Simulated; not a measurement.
# Inequivalent k-points of a Γ-centred 4×4×4 mesh for cubic CsPbBr₃

A band-structure program solves its equations separately at each k-point of a mesh, and symmetry lets it skip every point whose energies follow from those of another. For a given mesh, the time of a ground-state run is close to proportional to the number of points that remain. How many remain for the cubic perovskite phase of CsPbBr₃? The first attempt below contains an error, which is found and corrected further on.

## Which k-points are equivalent

The starting point is the one-electron equation

Hψₙₖ = Eₙ(k) ψₙₖ

with the Bloch condition, for every lattice vector T,

ψₙₖ(r + T) = exp(ik·T) ψₙₖ(r)

The self-consistent H is assumed to have the full symmetry of the crystal. For a point operation R, the rotated function φ(r) = ψₙₖ(R⁻¹r) then has the same energy. Since R⁻¹T is also a lattice vector,

φ(r + T) = exp(ik·R⁻¹T) φ(r) = exp(i(Rk)·T) φ(r)

so φ belongs to Rk, and

Eₙ(Rk) = Eₙ(k)

In a non-magnetic crystal, time reversal turns exp(ik·T) into exp(−ik·T) and keeps the energy:

Eₙ(−k) = Eₙ(k)

Spin–orbit coupling, which is strong for lead, leaves both relations valid for the set of levels at each k; the operations then act on the spin as well.

The group G that acts on k is therefore the point group P with inversion added. Points that differ by a reciprocal-lattice vector are the same point, because exp(ik·T) is the same for both.

| quantity | symbol | value | unit | origin |
| --- | --- | --- | --- | --- |
| divisions along reciprocal vector 1 | n_1 | 4 | – | setting of the run |
| divisions along reciprocal vector 2 | n_2 | 4 | – | setting of the run |
| divisions along reciprocal vector 3 | n_3 | 4 | – | setting of the run |
| order of the point group | ∣P∣ | 48 | – | from the space group |
| order of the group acting on k (point group with k → −k added) | ∣G∣ | 48 | – | from the space group |
| mesh points with k ≡ −k | F(I) | 8 | – | 2 for each even division and 1 for each odd one, multiplied |

In the cubic cell, the operations permute the three axes and change their signs. This crystal already has an inversion centre, so time reversal adds nothing and |G| = |P| = 48. With equal divisions along the three axes, every operation maps the mesh onto itself.

## First attempt

The mesh contains

N = n₁n₂n₃ = 4 × 4 × 4 = 64 points.

Each point has one image for each operation of G. The mesh thus falls into sets of |G| equivalent points, and one point from each set is enough:

N_irr = N/|G| = 64/48 = 1.33, or about 1.3

## The check

A number of sets must be an integer, and 1.3 is not. Rounding doesn't help. Each retained point carries a weight equal to the size of its set, and the weights must add up to 64. One set of 48 leaves 16 points uncovered, while two such sets hold too many.

The point Γ shows the fault. Every operation leaves it in place, so its set has one member, not 48. The operations do give 48 images, but images may coincide. They do so on axes and mirror planes, and also on zone faces, where an operation may return a point to itself plus a reciprocal-lattice vector.

On this mesh the coordinates have only the magnitudes 0, ¼ and ½ in units of the reciprocal vectors. A general point needs three different magnitudes, none of them 0 or ½. The mesh has no such point, so not one set reaches the full size. The division N/|G| is only a lower bound.

## Counting fixed points

Let G_k be the operations that leave k in place. The operations that carry k to any one chosen image are equal in number to those in G_k, so the set of k has |G|/|G_k| members.

Let F(R) be the number of mesh points with Rk = k modulo a reciprocal-lattice vector. Counting all pairs of an operation and a point it fixes, first by operation and then by point, gives

Σ_R F(R) = Σ_k |G_k| = |G| Σ_k 1/(size of the set of k)

In the last sum, the members of each set together contribute exactly 1. The sum is the number of sets, which gives Burnside's lemma:

N_irr = (1/|G|) Σ_R F(R)

To find F(R), write k = (u, v, w)/4 with integers u, v, w taken modulo 4. The mirror that reverses u requires 2u = 0 modulo 4, so u is 0 or 2, while v and w are free:

F = 2 × 4 × 4 = 32

One example of each other kind gives these conditions:

- Identity: u, v and w are free.
- Diagonal mirror, (v, u, w): u = v, with w free.
- Twofold rotation about a cube axis, (−u, −v, w): u and v are each 0 or 2, with w free.
- Fourfold rotation, (−v, u, w): u = v, equal to 0 or 2, with w free.
- Inversion: u, v and w are each 0 or 2.
- Twofold rotation about a face diagonal, (v, u, −w): u = v, with w equal to 0 or 2.
- Fourfold rotoinversion, (v, −u, −w): u = v, equal to 0 or 2, and w is 0 or 2.
- Threefold rotation, (w, u, v): u = v = w.
- Threefold rotoinversion, (−w, −u, −v): u = v = w, equal to 0 or 2.

operations of G on this mesh, gathered by kind and by the number of mesh points that each leaves in place (from the rotation matrices in the basis of the cell: F counts the solutions of (Rᵀ − 1)k = integer vector on the mesh):

| kind of operation | number of operations | fixed points F of each | product |
| --- | --- | --- | --- |
| identity | 1 | 64 | 64 |
| mirror | 3 | 32 | 96 |
| mirror | 6 | 16 | 96 |
| twofold rotation | 3 | 16 | 48 |
| fourfold rotation | 6 | 8 | 48 |
| inversion | 1 | 8 | 8 |
| twofold rotation | 6 | 8 | 48 |
| fourfold rotoinversion | 6 | 4 | 24 |
| threefold rotation | 8 | 4 | 32 |
| threefold rotoinversion | 8 | 2 | 16 |

Adding the last column gives

Σ_R F(R) = 64 + 96 + 96 + 48 + 48 + 8 + 48 + 24 + 32 + 16 = 480

N_irr = 480/48 = 10

The result can be checked by listing. Sign changes and permutations bring every point to magnitudes in ascending order, and the possible triples are (0,0,0), (0,0,¼), (0,0,½), (0,¼,¼), (0,¼,½), (0,½,½), (¼,¼,¼), (¼,¼,½), (¼,½,½) and (½,½,½).

## What symmetry saves

The saving against the full mesh is

N/N_irr = 64/10 = 6.40

and the share of the ideal factor |G| that is reached is

η = 6.40/48 = 0.13

The mirrors make the largest contribution to the shortfall: each of their two rows adds 96 to the sum, more than the identity itself.

If all point operations except the identity were lost but time reversal survived, Burnside's lemma with just k → k and k → −k would give

N_TR = (N + F(I))/2 = (64 + 8)/2 = 36

| quantity | by hand | reference | unit | hand value less reference |
| --- | --- | --- | --- | --- |
| irreducible k-points, against the number that the program reduced the mesh to | 10 | 10 (a) | – | 0 |
| rough estimate, against the same number | 1.33 | 10 (a) | – | −8.67 (factor 0.13) |

(a) Full calculation: unnamed code, DFT, PBE0, plane waves, PAW; PAW set soft_1.

The reference is the number of points to which the program reduced the mesh in a PBE0 plane-wave run. The run used a measured geometry that goes back to an entry of the Crystallography Open Database. The program recognised all 48 operations, and the exact count agrees with its result, as it must. This is a test of the symmetry handling, not of PBE0 or of the mesh's convergence. The rough division falls short by 8.67 points, entirely because it ignores the short sets.

## Where the count stops holding

The ten points belong to the ideal cubic cell. CsPbBr₃ has soft modes that tilt its PbBr₆ octahedra, and on cooling it leaves the cubic phase. Such tilts lower the symmetry and usually enlarge the cell, so both the mesh and the count must then be set up afresh.

Within the same cell and mesh, a displaced atom, a strain or an electric field can raise the number of points, up to 36 while time reversal holds. Magnetic order can raise it as far as 64 if no operation linking different k-points survives.

## The next calculation

The count itself is exact; the better calculation to make next is a 6×6×6 run to test the mesh. N_irr would rise, because a fourth magnitude becomes available. The saving factor would rise too: between these two even meshes, F(R) for every operation except the identity grows more slowly than N.

A 5×5×5 mesh would again have three magnitudes, 0, ⅕ and ⅖, and hence again ten inequivalent points. It would, however, miss the zone corner (½,½,½), where the band edges of the cubic phase lie.

Measured cost: 16 s on 1 × NVIDIA H100 80GB HBM3 (shared by up to 6 runs) with 2 threads of AMD EPYC 7R13 (Zen 3), shared host (SCF and bands, PBE0, CsPbBr3, 5 atoms, k-mesh 4×4×4, cutoff 420 eV).
